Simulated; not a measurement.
**KTaO3 (Pm-3m): how ε∞ follows the gap**

The empty bands of KTaO3 (Pm-3m) are shifted up rigidly by Δ, and ε∞ is computed for each shift.

Cell: a, b, c = 3.988, 3.988, 3.988 Å (primitive vectors), 5 atoms.

Method: PBE, independent particles, k-mesh 6×6×6 with interpolation inside its cells, Gaussian parameter 0.1 eV.

Launch of the response step: `dft run input.yaml --threads 4 --pin off --max-ram 8192MiB --backend cpu --events-out ev --progress --plain --runs-dir out`. The series took 42 s in all, on 4 threads of Intel(R) Xeon(R) Platinum 8488C (Sapphire Rapids) (shared host).

| Δ (eV) | ε∞ |
| --- | --- |
| 0.00 | 5.460 |
| 0.40 | 5.200 |
| 0.80 | 4.974 |
| 1.20 | 4.777 |
| 1.60 | 4.602 |
| 2.00 | ? |

With one effective transition at E₀ and fixed dipole strength, ε∞ − 1 = A/(E₀ + Δ), so 1/(ε∞ − 1) is linear in Δ.

Working, on the rows shown:

| x = Δ (eV) | y = 1/(ε∞ − 1) |
| --- | --- |
| 0 | 0.224215 |
| 0.4 | 0.238095 |
| 0.8 | 0.251636 |
| 1.2 | 0.26476 |
| 1.6 | 0.277624 |

Means: x̄ = 0.8, ȳ = 0.25127. Σ(x − x̄)(y − ȳ) = 0.05339, Σ(x − x̄)² = 1.6. Slope = 0.05339 / 1.6 = 0.03337; intercept = ȳ − slope · x̄ = 0.22457. Turned back into ε∞, the line misses the rows shown by at most 0.007.

Question: Predict the last column of the withheld row from the fit.

Answer: At x = 2 the line gives y = 0.29131, that is 4.433. The run gave 4.445, so the extrapolation is off by 0.012, 1.2 % of the range in the table.

Refitted with all rows, the slope is 0.033 and the intercept 0.22477. These give E₀ = intercept/slope = 6.8 eV, far above the least direct gap of 2.83 eV: most of the screening comes from transitions well over the edge. Over the first step ε∞ falls by 12 % per eV. Excitons are left out and so are local fields; PBE gaps are as a rule too small. Spin-orbit coupling is left out.
